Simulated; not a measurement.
# Direct or indirect: NaScSe2 (R-3m)

Space group R-3m:H (No. 166). a = 3.919 Å, b = 3.919 Å, c = 20.708 Å, α = 90.00°, β = 90.00°, γ = 120.00°
```csv
atom,site,symmetry,x,y,z
Se,6c,3m,0.6667,0.3333,0.0938
Sc,3b,-3m,0.3333,0.6667,0.1667
Na,3a,-3m,0.0000,0.0000,0.0000
```

Method: PBE, independent particles, without spin-orbit coupling, line width 0.15 eV (Gaussian). The band structure gives a fundamental gap of 1.27 eV. The spectrum of vertical transitions near the edge:

| E (eV) | Im ε, E ∥ xy | Im ε, E ∥ z |
| --- | --- | --- |
| 0.78 | 0.00 | 0.00 |
| 0.90 | 0.00 | 0.00 |
| 1.02 | 0.00 | 0.00 |
| 1.14 | 0.00 | 0.00 |
| 1.26 | 0.00 | 0.00 |
| 1.38 | 0.00 | 0.00 |
| 1.50 | 0.00 | 0.00 |
| 1.62 | 0.00 | 0.00 |
| 1.74 | 0.07 | 0.00 |
| 1.86 | 0.66 | 0.01 |
| 1.98 | 2.52 | 0.03 |
| 2.10 | 4.96 | 0.08 |
| 2.22 | 6.90 | 0.33 |
| 2.34 | 9.08 | 1.12 |
| 2.46 | 12.41 | 2.81 |
| 2.58 | 15.25 | 4.98 |
| 2.70 | 14.43 | 6.20 |
| 2.82 | 10.48 | 6.01 |
| 2.94 | 7.14 | 5.34 |
| 3.06 | 5.37 | 4.84 |
| 3.18 | 4.49 | 4.58 |

**Question.** Is the gap direct or indirect, and about where do vertical transitions set in?

**Answer.** Indirect, by the band path, whose least direct gap is 1.93 eV. The curves fit this: they stay near zero above 1.27 eV and rise only from about 1.9 eV, though a forbidden direct transition would look alike. Lines are broadened by 0.15 eV, which spreads the edge, and phonons, which would give weak absorption from the fundamental gap up, are left out.

Measured cost of the runs behind these results (PBE, NaScSe2, 4 atoms, k-mesh 7×7×7, cutoff 420 eV), all on 4 threads of Arm Neoverse V2, shared host:

| run | dense mesh | wall time |
| --- | --- | --- |
| SCF and bands | – | 2.3 s |
| SCF and optical response | 10×10×10 | 45 s |

[Logs are printed without paths, hosts, clocks, repeated set-up lines and the standing remarks that a program may print on its own settings, such as how far it seeks lower states.]
